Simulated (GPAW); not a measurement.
Computed results, one entry a study.

```
! title: BN (R3m): G0W0 with GPAW, start to end
! method: DFT, LDA, plane waves, PAW (and 1 further level or step)
! program: GPAW 26.7.0
! settings of one run: cutoff 600 eV, GPAW PAW setups 1.2.1 data release, 8×8×8 k-mesh, nbands 86
! cost: 4 runs, 7.1 min in all on 4 MPI ranks of Arm Neoverse V2, shared host (the runs of this entry)
! notes: The cell and positions are those that the Materials Project relaxed with its own functionals (PBE, PBE+U or r2SCAN), kept fixed. This is not the form that BN usually takes at ambient conditions. Bands and cutoff are finite, so the gap is not at the basis limit. The miss can reach some tenths of an eV and take either sign; the mesh is an error of its own.
! LDA gap: 4.04 eV, indirect
! G0W0 gap on the mesh: 5.76 eV
! G0W0 gap over the zone (rigid shift): 5.70 eV
! GW settings: 8×8×8 mesh, 76 bands, screening to 150 eV, Godby-Needs plasmon pole
! known limits: not at the basis limit
CELL_PARAMETERS angstrom
1.25112 0.72234 3.37293
-1.25112 0.72234 3.37293
0.00000 -1.44467 3.37293
ATOMIC_POSITIONS crystal
B 0.99967 0.99967 0.99967
N 0.33276 0.33276 0.33276
```

[Paths, hosts, dates, memory and timing lines, banners, echoed tables and standing remarks are left out of the program output.]

[Logs are printed without paths, hosts, clocks, repeated set-up lines and the standing remarks that a program may print on its own settings, such as how far it seeks lower states.]

[Runs of the session that timed out or met a known fault of the program may be left out.]

[Hosts, paths, dates, database ids (printed as entryN), source tags and the programs' standing remarks are cut or masked in the printed files.]
